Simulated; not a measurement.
# The substitutional impurity Ga_Sn in SnO2 (P4_2/mnm) at charge −1, part 2 of 2

One charge state (−1) of a substitutional impurity in SnO2 (P4_2/mnm), run in a cell of 72 host atoms with 1 Sn taken out and 1 Ga put in.

Plane-wave PAW DFT, r2SCAN; relaxation and single points of a defect supercell at fixed charge in a uniform background.

So far: The starting structure; Relaxation, r2SCAN.

## Step 3: Levels and charges at this geometry

Level of this step: plane-wave PAW DFT, r2SCAN; single point of a charged defect supercell on the structure relaxed with r2SCAN; PAW set soft_1.

The relaxed structure is kept and the sampling changed to a 2×2×2 shifted mesh. This run also reports how far each state near the gap is spread.

The sampling is now a 2×2×2 shifted mesh.

Input file qm1.point/input.yaml:

```yaml
crystal:
  checkpoint: "../qm1.relax.run"
  host: checkpoint
total_charge: -1
basis:
  ecutwfc: 500
  xc_grid: 2
hamiltonian:
  xc: r2scan
  pseudopotentials: { kind: paw, paw: { folder: soft_1 } }
kpoints:
  mp_grid: { grid: [2, 2, 2], shift: [0.5, 0.5, 0.5] }
scf:
  occupations: { method: fermi_dirac, width: 0.01 }
  max_iter: 80
output:
  forces: true
  eigenvalues: true
  charged_corrections:
    epsilon: [4.6, 4.6, 4.91]
    static_epsilon: [13.48, 13.48, 10.42]
    defect_position: [0.5, 0.5, 0.666667]
  eigenstates: { localisation: true }
  populations: true
  band_densities: [{ bands: [v1, v1] }, { bands: [c1, c1] }]
  write_density: true
  write_potential: true
  volumetric_format: npy
  elf: true
checkpoint:
  read: "../qm1.relax.run"
  write: "../qm1.point.run"
  compress: false
  write_wavefunctions: false
  write_every: 100000
```

Launch:

```
dft run input.yaml --threads 8 --pin off --max-ram 15073MiB --backend cpu --events-out ev --progress --plain --runs-dir out
```

Numbers of over 12 decimals in the logs are rounded to 6 here.

What it wrote:

```text
[...]
crystal.checkpoint: the structure is that of <dir>, a `relax` run, at its step 4: its result, under r2scan at a charge of -1 e; 72 atoms read, 0 with a starting moment; crystal.structure_sha256 for this input is
[...]
Crystal: 72 atoms, lattice volume = 869.415 Å³
Basis set: ecut = 500 eV, 22119 PW (Γ), exchange–correlation on 144×144×144 points (8 copies of the dense FFT grid, shifted against one another)
Bands: 384, of which v1, the nominal top of the filled ones, is band 312 counted from 1 (311 counted from 0)
Symmetry: 1 space group operations
[...]
k-points: 4 of 8 (time reversal used)
[...]
Stability of the state it starts from, as read at its close in the unpolarized treatment: not read negative (Ritz values of 1 − χ₀K, real part plus size of imaginary part, from 1.0 to 1.5, by its mixing steps under no symmetry)
[...]
SCF iter   4: F=-169971.710361 eV  HF=-169971.710361 eV  |F-HF|=3.29e-8  |Δ(HF+E_count)|=   2.78e-6  Δρ=4.00e-6  dr2=7.93e-8  dr2_τ=8.97e-9  ethr=1.60e-11  ⟨swp⟩=12.0  Hψ=12402  notcnv=0
SCF 1 converged in 4 iterations: F = -169971.710361 eV  dr2 = 7.93e-8
[...]
SCF converged after 4 iterations
Free energy (F): -169971.710361 eV
[...]
Internal energy: -169971.710361 eV  (E = F + TS)
E sigma→0 (E₀):  -169971.710361 eV
Fermi energy:    10.175865 eV
[...]
--- Forces (eV/Å), atoms counted from 1 ---
  atom   1  Sn    -0.00194152    -0.00468425    -0.00070506
  atom   2  Sn    -0.00050793     0.00182094     0.00428137
  [... 15 atoms left out ...]
  atom  18  O     -0.00188778    -0.00221266    -0.00093672
  [... 9 atoms left out ...]
  atom  28  O     -0.00006423     0.00053622    -0.00337048
  [... 5 atoms left out ...]
  atom  34  O     -0.00192877     0.00161327     0.00333620
  [... 10 atoms left out ...]
  atom  45  O      0.00056663    -0.00147430    -0.00222978
  [... 5 atoms left out ...]
  atom  51  O      0.00178927    -0.00033943     0.00260520
  [... 2 atoms left out ...]
  atom  54  O     -0.00273003    -0.00216633     0.00086812
  [... 1 atom left out ...]
  atom  56  Sn     0.00356006     0.00002781     0.00084470
  [... 5 atoms left out ...]
  atom  62  Sn    -0.00130965     0.00080479     0.00100760
  [... 5 atoms left out ...]
  atom  68  Ga    -0.00126034     0.00021682     0.00026269
  [... 2 atoms left out ...]
  atom  71  O      0.00214324     0.00123831     0.00091111
  [... 1 atom left out ...]
  max |Σ_I F_I| component: 5.74e-4 eV/Å
[...]
F Makov-Payne    = n/a  (the rows are of the electrons' constant alone; dft place-levels tells what screens the charge)
[...]
--- Band table (eV) ---
[...]
[... further k-points left out ...]
--- Löwdin populations: 72 sites ---
  site symbol       q [e]
     0     Sn     12.1541
     1     Sn     12.1615
  [... 15 atoms left out ...]
    17      O      6.8227
  [... 9 atoms left out ...]
    27      O      6.8333
  [... 5 atoms left out ...]
    33      O      6.8333
  [... 10 atoms left out ...]
    44      O      6.8333
  [... 5 atoms left out ...]
    50      O      6.8333
  [... 2 atoms left out ...]
    53      O      6.8652
  [... 1 atom left out ...]
    55     Sn     12.1569
  [... 5 atoms left out ...]
    61     Sn     12.1569
  [... 5 atoms left out ...]
    67     Ga     11.9276
  [... 2 atoms left out ...]
    70      O      6.8227
  [... 1 atom left out ...]
  spilling = 0.004991 (of n_electrons = 624.000000)
--- Band densities, each state counted as filled ---
  window                                       electrons  max residual (eV)  cut levels
  bands: [v1, v1]                               2.000000             1.6e-9           0
  bands: [c1, c1]                               2.000000             1.5e-4           0
```

Run time: 87 s. Hardware: 8 threads of Arm Neoverse V2, shared host; peak memory 7.4 GiB.

In the SCF lines HF is the Harris–Foulkes energy and dr2 the Hartree energy of the density residual, in eV; the loop may stop once dr2 is under the threshold and the program's other checks hold. Hψ counts applications of the Hamiltonian.

Under r2SCAN at a 2×2×2 shifted mesh the largest force component on this structure is 0.01 eV/Å.

From eigenstates.tsv, first k-point; energies on the run's zero. The participation number counts the atoms that a state is spread over, of 72; bands count from 0.

| spin | band | energy (eV) | occupation | participation | largest share on | share |
| --- | --- | --- | --- | --- | --- | --- |
| both | 306 | 8.244 | 2.00 | 23.1 | O51 | 0.09 |
| both | 307 | 8.250 | 2.00 | 28.8 | O71 | 0.09 |
| both | 308 | 8.342 | 2.00 | 20.9 | O45 | 0.09 |
| both | 309 | 8.351 | 2.00 | 25.5 | O28 | 0.07 |
| both | 310 | 8.459 | 2.00 | 20.5 | O18 | 0.12 |
| both | 311 | 8.717 | 2.00 | 19.9 | O18 | 0.10 |
| both | 312 | 11.632 | 0.00 | 69.2 | Sn19 | 0.02 |
| both | 313 | 13.125 | 0.00 | 47.3 | Sn20 | 0.04 |
| both | 314 | 13.198 | 0.00 | 46.9 | Sn14 | 0.04 |
| both | 315 | 13.386 | 0.00 | 66.2 | Sn7 | 0.03 |
| both | 316 | 13.872 | 0.00 | 59.7 | Sn1 | 0.03 |

Under r2SCAN at the first k-point of a 2×2×2 shifted mesh, the highest filled state is spread over 20 of 72 atoms, and the lowest empty one, 2.92 eV above it, is spread over 69 of 72 atoms.

Valence electrons by atom (Löwdin), nearest atoms first, with the excess over far atoms of the same element, which can also hold differences between inequivalent host sites (the log counts sites from 0):

| atom | distance from the centre (Å) | electrons | excess |
| --- | --- | --- | --- |
| Ga68 | 0.00 | 11.928 | - |
| O71 | 2.01 | 6.823 | -0.045 |
| O45 | 2.01 | 6.833 | -0.034 |
| O28 | 2.02 | 6.833 | -0.034 |
| O18 | 2.02 | 6.823 | -0.045 |
| O51 | 2.02 | 6.833 | -0.034 |
| O34 | 2.02 | 6.833 | -0.034 |
| Sn62 | 3.15 | 12.157 | 0.002 |

Smooth density of the highest filled band in the ab plane at fractional z = 0.667, through the centre, with atoms of Sn and O and Ga within 0.45 Å of it.

Values in Å⁻³, 13 rows by 16 columns, each cell a mean:
```
0.00 0.00 0.00 0.00 0.00 0.00 0.00 0.00 0.00 0.00 0.00 0.00 0.00 0.00 0.00 0.00
0.00 0.00 0.00 0.00 0.01 0.03 0.01 0.00 0.00 0.00 0.00 0.00 0.01 0.03 0.01 0.00
0.00 0.00 0.00 0.00 0.00 0.02 0.02 0.00 0.00 0.00 0.00 0.00 0.00 0.01 0.02 0.00
0.00 0.01 0.01 0.00 0.00 0.00 0.00 0.00 0.00 0.05 0.09 0.00 0.00 0.00 0.00 0.00
0.00 0.01 0.03 0.02 0.00 0.00 0.00 0.00 0.00 0.06 0.22 0.11 0.01 0.00 0.00 0.00
0.00 0.00 0.01 0.00 0.00 0.00 0.00 0.00 0.00 0.00 0.04 0.04 0.01 0.00 0.00 0.00
0.00 0.00 0.00 0.00 0.00 0.00 0.00 0.00 0.00 0.00 0.00 0.00 0.00 0.00 0.00 0.00
0.00 0.00 0.00 0.00 0.04 0.12 0.01 0.00 0.00 0.00 0.00 0.00 0.00 0.02 0.00 0.00
0.00 0.00 0.00 0.00 0.04 0.18 0.16 0.01 0.00 0.00 0.00 0.00 0.01 0.03 0.02 0.00
0.00 0.00 0.00 0.00 0.00 0.02 0.04 0.01 0.00 0.00 0.00 0.00 0.00 0.00 0.01 0.00
0.00 0.01 0.03 0.01 0.00 0.00 0.00 0.00 0.00 0.01 0.03 0.00 0.00 0.00 0.00 0.00
0.00 0.00 0.01 0.01 0.00 0.00 0.00 0.00 0.00 0.00 0.02 0.02 0.00 0.00 0.00 0.00
0.00 0.00 0.00 0.00 0.00 0.00 0.00 0.00 0.00 0.00 0.00 0.00 0.00 0.00 0.00 0.00
```
Columns run along a (9.5 Å), rows up along b (9.5 Å). Atoms in or near the plane, at fractional coordinates: Sn at (0.00, 0.00), O at (0.15, 0.15), O at (0.35, 0.35), Sn at (0.00, 0.50), O at (0.15, 0.65), O at (0.35, 0.85), Sn at (0.50, 0.00), O at (0.65, 0.15), O at (0.85, 0.35), Ga at (0.50, 0.50), O at (0.65, 0.65), O at (0.85, 0.85).

Smooth density of the lowest empty band in the ab plane at fractional z = 0.667, through the centre, with atoms of Sn and O and Ga within 0.45 Å of it.

Ten even steps from '0' (-1.85 × 1e-2 Å⁻³) to '9' (4.11 × 1e-2 Å⁻³), each cell a mean:
```
234333333334323343333333343
444333333333344433333333334
333333334543333333333355333
333333336853333333333477433
333333334543333333333355333
333333333333333333333333333
333343333333333334433333333
333585333333333347943333333
333575333333333335743333333
433333333333333333333333334
333333333333333333333333343
234333333333301333333333432
234333333333322333333333333
444333333333333333333333334
333333334443333333333345333
333333337953333333333477433
333333334643333333333355333
333333333333333333333333333
333333333333333333333333333
333575333333333346743333333
333575333333333346743333333
433343333333443333333333344
333333333334333333333333443
234333333334322343333333432
```
Columns run along a (9.5 Å), rows up along b (9.5 Å). Atoms in or near the plane, at fractional coordinates: Sn at (0.00, 0.00), O at (0.15, 0.15), O at (0.35, 0.35), Sn at (0.00, 0.50), O at (0.15, 0.65), O at (0.35, 0.85), Sn at (0.50, 0.00), O at (0.65, 0.15), O at (0.85, 0.35), Ga at (0.50, 0.50), O at (0.65, 0.65), O at (0.85, 0.85).

Valence density in the ab plane at fractional z = 0.667, through the centre, with atoms of Sn and O and Ga within 0.45 Å of it. It is the smooth field of the valence electrons, not physical close to the nuclei.

Values in e/Å³, 13 rows by 16 columns, each cell a mean:
```
 5  1  0  0  0  1  1  4  5  1  0  0  0  0  1  4
 0  0  0  0  1  5  3  0  0  0  0  0  1  5  3  0
 0  0  0  0  1  3  2  0  0  0  0  0  1  3  2  0
 0  1  2  1  0  0  0  0  0  1  2  1  0  0  0  0
 0  2  6  2  0  0  0  0  0  2  6  2  0  0  0  0
 3  1  1  0  0  0  0  2  3  1  1  0  0  0  0  2
 9  1  0  0  0  0  0  9 19  1  0  0  0  0  1  6
 1  0  0  0  0  2  1  1  1  0  0  0  0  2  1  1
 0  0  0  0  1  5  3  0  0  0  0  0  1  6  3  0
 0  0  0  0  0  1  0  0  0  0  0  0  0  1  1  0
 0  1  5  2  0  0  0  0  0  1  5  2  0  0  0  0
 1  1  3  1  0  0  0  0  1  1  4  2  0  0  0  0
 7  1  0  0  0  0  0  5  7  1  0  0  0  0  0  5
```
Columns run along a (9.5 Å), rows up along b (9.5 Å). Atoms in or near the plane, at fractional coordinates: Sn at (0.00, 0.00), O at (0.15, 0.15), O at (0.35, 0.35), Sn at (0.00, 0.50), O at (0.15, 0.65), O at (0.35, 0.85), Sn at (0.50, 0.00), O at (0.65, 0.15), O at (0.85, 0.35), Ga at (0.50, 0.50), O at (0.65, 0.65), O at (0.85, 0.85).

From the caveats of place-levels on the r2SCAN run of this state at a 2×2×2 shifted mesh, each cut to its opening words:

- charge −1: it parts from the run at its places by a charge that spreads by about 2.7 Å along one vector (1.6 Å or more is wide), by its potential at epsilon [4.6, 4.6, [...]
- charge −1: its displacements don't fall off away from the defect: farther atoms stand 0.01 Å off the host's places

## Step 4: Results

| Property | Result |
| --- | --- |
| charge | −1 |
| total moment | none, the run has no spin polarisation |
| energy gained in the first finished relaxation of this state as set up | 1.93 eV, from the randomly displaced start |
| largest displacement from the ideal sites | 0.05 Å |
| neighbours of Ga68 | O 2.02, O 2.02, O 2.02, O 2.02, O 2.02, O 2.02 Å |
| move of Ga68 off its site | 0.00 Å |
| highest filled state at the first k-point | spread over 20 of 72 atoms |
| lowest empty state at the first k-point | 2.92 eV above it, spread over 69 of 72 atoms |

**Reading.** At charge −1 the cell relaxes by 1.93 eV from its start (a figure that depends in part on that start) in its first finished relaxation; after the last one (r2SCAN) atoms stand up to 0.05 Å from the ideal sites; at the first k-point the highest filled state is spread over 20 of 72 atoms and the lowest empty one lies 2.92 eV above it. place-levels (r2SCAN) holds charge −1 at 0 μB, and puts (0/−1) at 0.11 eV above the valence top, with a gap of 1.80 eV. The energy fell by 1.927 eV from the randomly displaced start; against the sites as typed, O34 ends farthest off, by 0.05 Å, once the mean shift is taken out. Against a neutral run at the same places, place-levels reads the difference in charge as wide (2.71 Å where it is widest against the cell, wide from 1.65 Å); the carrier so read can be that of either run. Limits: r2SCAN makes the gap too small and tends to spread out bound carriers; spin–orbit coupling, which can matter with heavy atoms, is left out.

[Logs are printed without paths, hosts, clocks, repeated set-up lines and the standing remarks that a program may print on its own settings, such as how far it seeks lower states.]

[Hosts, paths, dates, database ids (printed as entryN), source tags and the programs' standing remarks are cut or masked in the printed files.]

[A defect's name tells the site on which it was built; relaxed atoms can leave that site.]

[For some hosts the program warned that the k-mesh of the response run may be too coarse for force constants and the static dielectric constant; such warnings are not shown here.]
